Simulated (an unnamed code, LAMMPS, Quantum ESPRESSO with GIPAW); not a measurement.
# P6Ca3O18: from melt to NMR spectrum

Wanted: shifts and quadrupolar couplings for each kind of site, and the spectra that follow. The system is a phosphate glass of 27 atoms, P6Ca3O18. Measured values for like units in real glasses exist for 31P in Q1 and 31P in Q2; they stand at the end.

Report form: the programs' logs are mostly left out.

### 1. Melt and quench

A glass has no crystal structure to start from, so one is made by melting and cooling. A pair potential does this in seconds, where DFT would need days.

3 P2O5 and 3 CaO are placed at random in a cube, melted at 2600 K and cooled at 20 K/ps under a pair potential with partial charges, then annealed from 600 K and put through a short minimisation. The parameters are a working set for making starting structures, not a validated force field for this composition.

Contents of glass.data:

```
glass

27 atoms
3 atom types

0 7.1920 xlo xhi
0 7.1920 ylo yhi
0 7.1920 zlo zhi

Masses

1 30.974 # P
2 40.078 # Ca
3 15.999 # O

Atoms # charge

1 1 3.0000 5.6175 0.2012 2.0381
2 1 3.0000 6.9585 2.9229 6.4672
3 1 3.0000 1.0943 4.6425 6.9374
4 1 3.0000 0.4047 4.1716 1.9657
5 1 3.0000 2.5594 2.4033 5.1714
6 1 3.0000 6.3512 2.3947 1.5970
7 2 1.2000 0.1496 2.0775 3.6830
8 2 1.2000 6.9188 6.5084 5.0602
9 2 1.2000 3.9394 4.0423 1.6457
10 3 -1.2000 1.8632 6.1771 1.5748
11 3 -1.2000 2.3075 1.3394 6.7858
12 3 -1.2000 4.9505 3.7719 5.7949
13 3 -1.2000 7.0172 0.8470 6.4652
14 3 -1.2000 2.9944 6.1692 4.2429
15 3 -1.2000 3.1092 2.2439 1.5418
16 3 -1.2000 0.9552 3.1148 5.1535
17 3 -1.2000 3.5087 1.1538 4.3207
18 3 -1.2000 2.4655 3.9844 4.1902
19 3 -1.2000 4.4857 5.8174 0.6132
20 3 -1.2000 5.4291 3.9996 0.5283
21 3 -1.2000 0.8866 5.2603 4.0314
22 3 -1.2000 3.7272 0.5876 0.5408
23 3 -1.2000 4.0748 2.6172 3.2081
24 3 -1.2000 4.4589 1.5944 6.0958
25 3 -1.2000 3.3689 5.1234 6.2179
26 3 -1.2000 5.6501 2.4477 4.0021
27 3 -1.2000 1.3687 0.8727 4.8076
```

Contents of in.glass:

```
units metal
atom_style charge
boundary p p p
read_data glass.data
pair_style hybrid/overlay coul/dsf 0.25 8.0 pedone 5.5
pair_coeff * * coul/dsf
pair_coeff 1 1 pedone 0 1 1 20 # P-P
pair_coeff 1 2 pedone 0 1 1 20 # P-Ca
pair_coeff 1 3 pedone 0.831326 2.585833 1.80079 1 # P-O
pair_coeff 2 2 pedone 0 1 1 20 # Ca-Ca
pair_coeff 2 3 pedone 0.030211 2.241334 2.923245 5 # Ca-O
pair_coeff 3 3 pedone 0.042395 1.379316 3.618701 22 # O-O
neigh_modify every 1 delay 0 check yes one 4000
minimize 1e-6 1e-6 300 3000
reset_timestep 0
timestep 0.001
velocity all create 2600 6306 mom yes rot yes
thermo_style custom step temp pe press vol density
thermo 5000
fix 1 all nvt temp 2600 2600 0.1
run 20000
unfix 1
timestep 0.002
thermo 4791
dump 1 all custom 11500 quench.dump id type xs ys zs
dump_modify 1 sort id
fix 2 all nvt temp 2600 300 0.1
run 57500
unfix 2
undump 1
thermo 2500
fix 3 all npt temp 600 300 0.1 iso 1.0 1.0 1.0
run 15000
unfix 3
fix 4 all box/relax iso 0.0
minimize 1e-10 1e-8 2000 20000
write_dump all custom final.dump id type xs ys zs modify sort id
```

On the command line:

```
lmp -in in.glass -log none -nocite
```

### 2. DFT relaxation

Shieldings move by ppm for hundredths of an ångström, so the atoms must first be relaxed by DFT. Cell and atoms are free.

This step: DFT, PBE, plane waves, PAW, scalar-relativistic, relaxation; PAW set soft_1 (unnamed code).

Contents of input.yaml:

```yaml
crystal:
  lattice:
    - [7.167685708, 0.0, 0.0]
    - [0.0, 7.167685708, 0.0]
    - [0.0, 0.0, 7.167685708]
  atoms:
    - { symbol: P, position: [0.459518, 0.664992, 0.39603] }
    - { symbol: P, position: [0.892934, 0.637945, 0.411891] }
    - { symbol: P, position: [0.031978, 0.370829, 0.904886] }
    - { symbol: P, position: [0.971459, 0.781752, 0.017425] }
    - { symbol: P, position: [0.464944, 0.329615, 0.890688] }
    - { symbol: P, position: [0.960492, 0.22421, 0.302785] }
    - { symbol: Ca, position: [0.47731, 0.157097, 0.403106] }
    - { symbol: Ca, position: [0.480828, 0.841781, 0.893358] }
[... 15 atom lines left out ...]
    - { symbol: O, position: [0.567585, 0.504054, 0.836947] }
    - { symbol: O, position: [0.401843, 0.819954, 0.527844] }
    - { symbol: O, position: [0.932791, 0.427855, 0.3776] }
    - { symbol: O, position: [0.516091, 0.267297, 0.085102] }
  symmetry: { detect: false }
kpoints:
  mp_grid: { grid: [2, 2, 2] }
scf:
  occupations: { method: fermi_dirac, width: 0.05 }
hamiltonian:
  xc: pbe
  pseudopotentials: { kind: paw, paw: { folder: soft_1 } }
output:
  forces: true
  stress: true
relax:
  f_tol: 0.04
  max_steps: 100
  escape_saddle: false
  cell: { stress_tol: 0.4, fix: [] }
```

On the command line:

```
dft run input.yaml --threads 4 --pin off --max-ram 14336MiB --backend cpu --events-out ev --progress --plain --runs-dir out
```

The job ended after 1.9 min (4 threads of Arm Neoverse V2, shared host; peak memory 1.2 GiB; 7.3 min of CPU time).

Relaxation path (22 of 28):

```csv
step,energy less that of the first step (eV),largest force component (eV/Å),pressure (GPa),volume (Å³)
1,0.0000,2.9948,3.72,368.25
2,-1.1331,2.5495,2.80,367.69
4,-2.0947,0.7912,0.46,383.37
5,-2.4103,0.7696,-0.92,390.38
6,-2.6677,0.8763,-0.63,390.20
7,-2.8636,0.9123,-0.81,387.62
9,-3.0774,0.7286,-0.05,384.00
10,-3.1148,0.4383,-0.47,384.12
11,-3.1821,0.2769,-0.14,381.46
13,-3.1886,0.7062,0.14,379.13
14,-3.2214,0.2340,0.22,379.19
15,-3.2457,0.2147,0.09,378.57
16,-3.2619,0.2955,-0.56,378.70
18,-3.2760,0.1634,-0.10,379.07
19,-3.2829,0.0781,0.02,378.08
20,-3.2822,0.0498,-0.03,378.67
22,-3.2835,0.0168,0.00,378.43
23*,-3.3538,0.0167,0.32,378.43
24,-3.3037,0.2718,-0.41,384.06
25,-3.3551,0.0582,-0.01,381.29
27,-3.3558,0.0132,-0.02,381.52
28*,-3.3631,0.0132,-0.01,381.52
```

Relaxation steps marked * repeat the geometry before them on a plane-wave basis chosen anew for their cell, so energy and pressure can jump there. Other such steps can lie between the rows shown. Relaxation steps 13, 21, 24 were tried and not accepted.

```csv
cell as run,before,after,change
a (Å),7.168,7.432,+3.7 %
b (Å),7.168,7.233,+0.9 %
c (Å),7.168,7.148,-0.3 %
α (°),90.00,95.24,+5.8 %
β (°),90.00,86.22,-4.2 %
γ (°),90.00,88.21,-2.0 %
volume (Å³/atom),13.64,14.13,+3.6 %
```

The atoms that moved most (Å, as changes of fractional coordinates times the final cell):

```csv
atom,dx,dy,dz,length
O19,0.241,1.012,0.550,1.177
O27,-0.229,-0.903,-0.612,1.115
O13,-0.632,0.306,-0.625,0.940
O25,0.433,-0.298,0.641,0.829
O17,0.161,0.312,-0.668,0.755
O23,-0.244,0.577,0.245,0.673
O12,-0.261,0.583,-0.204,0.671
Ca7,-0.105,0.362,-0.528,0.649
```

Final coordinates:

```xyz
27
Lattice="7.4268 0.1200 0.2432 0.1200 7.2247 -0.3311 0.2432 -0.3311 7.1359" Properties=species:S:1:pos:R:3 pbc="T T T"
P     3.7772    5.0054    2.7930
P     6.8867    4.7789    2.8394
P     0.4981    2.1645    6.5355
P     7.3804    5.5244   -0.0394
P     3.4839    1.8555    6.2079
P     7.1261    1.8490    2.5399
Ca    3.5564    1.4213    2.4126
Ca    4.0580    5.4760    6.5630
Ca    1.5913    6.8637    4.1946
O     6.3198    5.8994    6.9949
O     1.4751    5.6795    6.3304
O     7.2409    5.6997    3.9386
O     3.1053    1.3273    4.8183
O     5.4005    4.7114    2.4264
O     7.7073    5.1092    1.5124
O     7.5822    1.3308    5.7041
O     3.1644    3.6656    2.4852
O     1.9901    2.3144    6.9372
O     3.4158    6.1462    1.8238
O     6.9098    2.2789    0.9841
O     7.4059    3.7336    6.3995
O     0.9898    0.9819    2.5081
O     5.8131    1.2834    2.9532
O     4.2544    3.1467    6.2812
O     3.6439    5.4994    4.2336
O     7.3528    3.3163    3.2275
O     3.6564    1.0618    0.0321
```

### 3. Electric field gradients

Nuclei with spin above ½ feel the field gradient, which sets the width and offset of their lines. It is a ground-state property, so one SCF run gives it.

This step: DFT, PBE, plane waves, PAW, scalar-relativistic, field gradients; PAW set soft_1, on the relaxed atoms.

Contents of input.yaml:

```yaml
crystal:
  lattice:
    - [7.42682122, 0.11998108, 0.24316476]
    - [0.11998108, 7.22469904, -0.33106693]
    - [0.24316476, -0.33106693, 7.1358995]
  atoms:
    - { symbol: P, position: [0.48387788, 0.7034564, 0.40755416] }
    - { symbol: P, position: [0.90351227, 0.66470225, 0.39794725] }
[... 19 atom lines left out ...]
    - { symbol: O, position: [0.11924646, 0.150163, 0.35438092] }
    - { symbol: O, position: [0.76678307, 0.18306018, 0.39621806] }
    - { symbol: O, position: [0.53636337, 0.46713143, 0.88361609] }
    - { symbol: O, position: [0.45791306, 0.7817265, 0.61394312] }
    - { symbol: O, position: [0.96811408, 0.46314379, 0.44078362] }
    - { symbol: O, position: [0.49027317, 0.13856105, -0.00577804] }
  symmetry: { detect: false }
kpoints:
  mp_grid: { grid: [2, 2, 2] }
scf:
  occupations: { method: fixed }
hamiltonian:
  xc: pbe
  pseudopotentials: { kind: paw, frozen_core: stored, paw: { folder: soft_1 } }
output:
  forces: true
  stress: true
  efg: { quadrupole_moments_barn: { Ca: -0.0408, O: -0.02558 } }
  write_density: true
  write_potential: true
  elf: true
  volumetric_format: npy
```

The job ended after 9.5 s (4 threads; peak memory 1.2 GiB).

The largest coupling is 9.2 MHz, on O20 (bridging P-O-P).

### 4. Ground state in pw.x

The magnetic response is built on the occupied wave functions of its own program, converged tightly since errors pass straight into the currents.

A patched development version of Quantum ESPRESSO. The PAW files were made with ld1.x from the pslibrary 1.0.0 recipes, with GIPAW reconstruction switched on.

Contents of scf.in:

```
&control
  calculation = 'scf'
  prefix = 'x'
  outdir = './tmp/'
  pseudo_dir = './'
/
&system
  ibrav = 0
  nat = 27
  ntyp = 3
  ecutwfc = 50
  ecutrho = 330
  nbnd = 84
  nosym = .true.
/
&electrons
  conv_thr = 1.0d-09
  mixing_beta = 0.7
  electron_maxstep = 100
/
ATOMIC_SPECIES
  P 30.974 P.pbe-n-kjpaw_psl.1.0.0-gipaw.UPF
  Ca 40.078 Ca.pbe-spn-kjpaw_psl.1.0.0-gipaw.UPF
  O 15.999 O.pbe-n-kjpaw_psl.1.0.0-gipaw.UPF
CELL_PARAMETERS angstrom
  7.42682122 0.11998108 0.24316476
  0.11998108 7.22469904 -0.33106693
  0.24316476 -0.33106693 7.13589950
ATOMIC_POSITIONS crystal
  P 0.48387788 0.70345640 0.40755416
  P 0.90351227 0.66470225 0.39794725
  P 0.03107266 0.34173313 0.93066456
  P 0.98180245 0.74815480 -0.00426199
  P 0.43599057 0.28938844 0.86852715
  P 0.94439581 0.25562284 0.33561180
  Ca 0.46469392 0.20420863 0.33173743
  Ca 0.50283794 0.79264987 0.93935226
[... 15 atom lines left out ...]
  O 0.53636337 0.46713143 0.88361609
  O 0.45791306 0.78172650 0.61394312
  O 0.96811408 0.46314379 0.44078362
  O 0.49027317 0.13856105 -0.00577804
K_POINTS automatic
  2 2 2 1 1 1
```

On the command line:

```
mpirun -np 4 pw.x -nk 2 -in scf.in > scf.out
```

### 5. Shieldings

A weak, long-wave magnetic field induces currents, and the field that they make at each nucleus is its shielding.

Contents of nmr.in:

```
&inputgipaw
  job = 'nmr'
  prefix = 'x'
  tmp_dir = './tmp/'
  restart_mode = 'from_scratch'
  verbosity = 'low'
  q_gipaw = 0.01
  spline_ps = .true.
  conv_threshold = 1.0d-12
  use_nmr_macroscopic_shape = .false.
  pawproj(1) = .true.
  pawproj(2) = .true.
  pawproj(3) = .true.
/
```

On the command line:

```
mpirun -np 4 gipaw.x -in nmr.in > nmr.out
```

This build of gipaw.x prints that it isn't audited and that its numbers are no references by themselves.

The f-sum rule, a check on cutoff and mesh, is missed by at most 0.083 electrons on its diagonal, or 0.003 an atom.

### 6. NMR parameters atom by atom

To read the numbers as a spectroscopist would, each atom is sorted by its first and second neighbours.

To turn shieldings into shifts, lines fitted to measured solids are used. 31P: δ = (280.8 − σ) / 1.327, zero at 85 % H3PO4, fitted to 6 measured sites in AlPO4, BPO4, CaHPO4·2H2O, GaPO4, Li3PO4 and NH4H2PO4, with a scatter of 0.93 ppm (standard error over the points kept). Those crystals were relaxed in atoms and cell by the unnamed code on the PAW set used for this model (soft_1). The σ that goes into the line is σ_iso plus the shape term of a spherical sample, 7.6 ppm here. No line is used for 43Ca: fewer than four measured compounds were at hand. Of the shifts, some of 31P (fitted from -29.55 to 10.8 ppm) lie beyond the fitted range, where the error can exceed the scatter.

The shieldings hold no macroscopic shape term. Neighbours count within bond cut-offs, each next neighbour once, also across a shared edge; Qn counts bridges to any network cation, and angles are those at anions between two network cations; modifiers count anions within a fixed reach (Li 2.6, Na and Ca 3.0, Sr 3.2, Ba 3.4, K 3.45 Å to O), and bonds to H stay out of an anion's mean; (×n) marks like atoms. Qn is a tetrahedron with n bridging anions; a number in brackets is a coordination number. C_Q is for 17O and 43Ca.

```csv
atom,surroundings,further,mean bond (Å),bridge angle (°),σ_iso (ppm),span (ppm),δ_iso (ppm),C_Q (MHz),η_Q
P1,Q1,next 1 P,1.566,149,292.5,202.2,-14.6,-,-
P2,Q3,next 3 P,1.550,140,333.2,193.3,-45.2,-,-
P3,Q3,next 3 P,1.550,137,325.6,199.5,-39.5,-,-
P4,Q2,next 2 P,1.566,135,310.8,302.2,-28.4,-,-
P5,Q1,next 1 P,1.575,134,288.3,216.5,-11.4,-,-
P6,Q2,next 2 P,1.565,138,313.7,307.7,-30.6,-,-
Ca7,Ca[6],-,2.433,-,1130,35,-,1.87,0.89
Ca8,Ca[6],-,2.435,-,1142,49,-,2.50,0.34
Ca9,Ca[6],-,2.375,-,1092,75,-,-3.31,0.49
O10,non-bridging P-O,near 1 Ca,1.486,-,130.1,110.9,-,-5.53,0.09
O11,non-bridging P-O,near 2 Ca,1.508,-,137.0,97.2,-,-5.96,0.15
O12,non-bridging P-O,near 1 Ca,1.477,-,136.8,100.6,-,-5.24,0.17
O13,non-bridging P-O,near 2 Ca,1.534,-,116.5,108.0,-,-6.14,0.25
O14,bridging P-O-P,-,1.617,149,134.5,116.0,-,-9.17,0.22
O15,bridging P-O-P,-,1.617,138,127.1,105.1,-,-9.07,0.27
O16,non-bridging P-O,near 1 Ca,1.477,-,133.3,87.1,-,-5.23,0.15
O17,non-bridging P-O,near 1 Ca,1.505,-,114.8,146.1,-,-5.63,0.16
O18,bridging P-O-P,-,1.638,134,112.3,99.6,-,-8.16,0.38
O19,non-bridging P-O,near 2 Ca,1.540,-,116.0,82.7,-,-5.45,0.25
O20,bridging P-O-P,-,1.606,143,131.0,111.7,-,-9.18,0.22
O21,bridging P-O-P,-,1.609,132,124.5,101.8,-,-8.70,0.44
O22,non-bridging P-O,near 2 Ca,1.506,-,143.6,88.7,-,-5.97,0.16
O23,non-bridging P-O,near 1 Ca,1.488,-,127.5,120.8,-,-5.63,0.07
O24,non-bridging P-O,near 1 Ca,1.505,-,129.8,141.7,-,-5.83,0.17
O25,non-bridging P-O,near 2 Ca,1.529,-,112.8,113.5,-,-5.83,0.52
O26,bridging P-O-P,-,1.610,133,124.5,104.8,-,-8.79,0.40
O27,non-bridging P-O,near 2 Ca,1.536,-,108.9,86.3,-,-5.75,0.19
```

Gathered by surroundings (P_Q = |C_Q| (1 + η²/3)^½):

```csv
nucleus,surroundings,atoms,scale,mean (ppm),range (ppm),mean P_Q (MHz)
31P,Q1,2,δ_iso,-13.0,-14.6 to -11.4,-
31P,Q2,2,δ_iso,-29.5,-30.6 to -28.4,-
31P,Q3,2,δ_iso,-42.4,-45.2 to -39.5,-
17O,non-bridging P-O,12,σ_iso,125.6,108.9 to 143.6,5.73
17O,bridging P-O-P,6,σ_iso,125.7,112.3 to 134.5,9.01
43Ca,Ca[6],3,σ_iso,1122,1092 to 1142,2.70
```

Simulated spectrum: 31P MAS at 25 kHz, 11.7 T (201.8 MHz), lines broadened by 4 ppm; rigid lattice, with dipolar and J couplings left out.

| δ (ppm) | intensity |
| --- | --- |
| 144 | 0.00 |
| 131 | 0.00 |
| 118 | 0.00 |
| 105 | 0.00 |
| 94 | 0.10 |
| 92 | 0.06 |
| 79 | 0.03 |
| 66 | 0.00 |
| 53 | 0.00 |
| 40 | 0.00 |
| 27 | 0.00 |
| 14 | 0.00 |
| 1 | 0.01 |
| -12 | 0.89 |
| -13 | 0.89 |
| -25 | 0.17 |
| -29 | 1.00 |
| -38 | 0.55 |
| -39 | 0.69 |
| -45 | 0.71 |
| -51 | 0.02 |
| -64 | 0.00 |
| -77 | 0.00 |
| -89 | 0.00 |
| -102 | 0.00 |
| -115 | 0.00 |
| -129 | 0.00 |
| -142 | 0.01 |
| -154 | 0.08 |
| -155 | 0.07 |
| -168 | 0.02 |
| -181 | 0.00 |
| -194 | 0.00 |
| -207 | 0.00 |
| -220 | 0.00 |
| -233 | 0.00 |
| -246 | 0.00 |
| -259 | 0.00 |
| -272 | 0.00 |
| -285 | 0.00 |
| -298 | 0.00 |
| -310 | 0.00 |

Well-separated maxima, weaker and overlapping ones left out (ppm: height): 94: 0.10, -13: 0.89, -29: 1.00, -39: 0.69, -45: 0.71, -154: 0.08. Spinning sidebands lie 124 ppm apart.

### 7. What the settings change

One setting is changed on the same model to see how far the values hang on it.

Mean and r.m.s. change of σ_iso (ppm) by element against the run above.

```csv
run,P mean,P r.m.s.,O mean,O r.m.s.,Ca mean,Ca r.m.s.
cutoff 45 Ry,+0.0,0.0,-0.2,0.2,-5.3,5.3
```

### 8. Beside measured glasses

The compositions differ from the model's, so these are comparisons of like units and no test of the model as a whole.

```csv
nucleus,unit,quantity,"model, mean",atoms,measured,in,source
31P,Q1,δ_iso,-13.0 ppm,2,-8.5 to -8.2 ppm,"P2O5-CaO-Na2O glasses (P50Ca40, P45Ca45, P40Ca50)",“Non-linear dissolution mechanisms of sodium calcium phosphate glasses as a function of pH in various aqueous media” (2020; arxiv:2009.05765)
31P,Q2,δ_iso,-29.5 ppm,2,-25.7 to -23.2 ppm,"P2O5-CaO-Na2O glasses (P50Ca40, P45Ca45, P40Ca50)",“Non-linear dissolution mechanisms of sodium calcium phosphate glasses as a function of pH in various aqueous media” (2020; arxiv:2009.05765)
```

### 9. Summary of results

```
non-bridging anions per network cation : 2.00
31P in Q1                              : 2 atoms, mean δ_iso -13.0 ppm
31P in Q2                              : 2 atoms, mean δ_iso -29.5 ppm
31P in Q3                              : 2 atoms, mean δ_iso -42.4 ppm
17O, non-bridging P-O                  : 12 atoms, mean σ_iso 125.6 ppm, mean P_Q 5.73 MHz
17O, bridging P-O-P                    : 6 atoms, mean σ_iso 125.7 ppm, mean P_Q 9.01 MHz
43Ca, Ca with 6 neighbours             : 3 atoms, mean σ_iso 1122 ppm, mean P_Q 2.70 MHz
```

What this shows: The 27 atoms fall into 6 classes of surroundings; 31P covers δ_iso -45.2 to -11.4 ppm over Q1, Q2 and Q3. The mean 31P shift falls with the number of bridging anions, by 13 to 16 ppm per bridge from Q1 to Q3, the order on which Qn assignments rest, though with so few atoms angles weigh in as well. Non-bridging oxygens have smaller couplings than bridging ones (mean P_Q 5.7 against 9.0 MHz), as their bonds to the modifiers are more ionic. The cell grew by 3.6 % in volume. With cutoff 45 Ry the shieldings of Ca move most, by 5.3 ppm r.m.s. Of the shifts compared, 31P in Q2 lies farthest from the measured value, by 5.0 ppm, and 31P in Q1 nearest, by 4.6 ppm. A cell this small, quenched at 20 K/ps, samples local units but gives no reliable shares of them. Strain and the lack of motion tend to raise the couplings of tetrahedral and modifier sites above measured ones. In tests on four oxide crystals this set-up gave field gradients 4 to 9 % above those of a second PAW code at oxygen, and 6 % below at Al in corundum. Semilocal functionals place the empty d states of Ca too low, which deshields neighbouring O and F too much. The k mesh (2×2×2, shifted) is coarse and was not converged for this cell.

[Logs are printed without paths, hosts, clocks, repeated set-up lines and the standing remarks that a program may print on its own settings, such as how far it seeks lower states.]

[Hosts, paths, dates, database ids (printed as entryN), source tags and the programs' standing remarks are cut or masked in the printed files.]

[Where a shifted k mesh is named, it is that of the shielding runs; field gradients and relaxations by the unnamed code can have run on the unshifted mesh.]

[This study's Quantum ESPRESSO runs used a patched development version (8.0dev).]
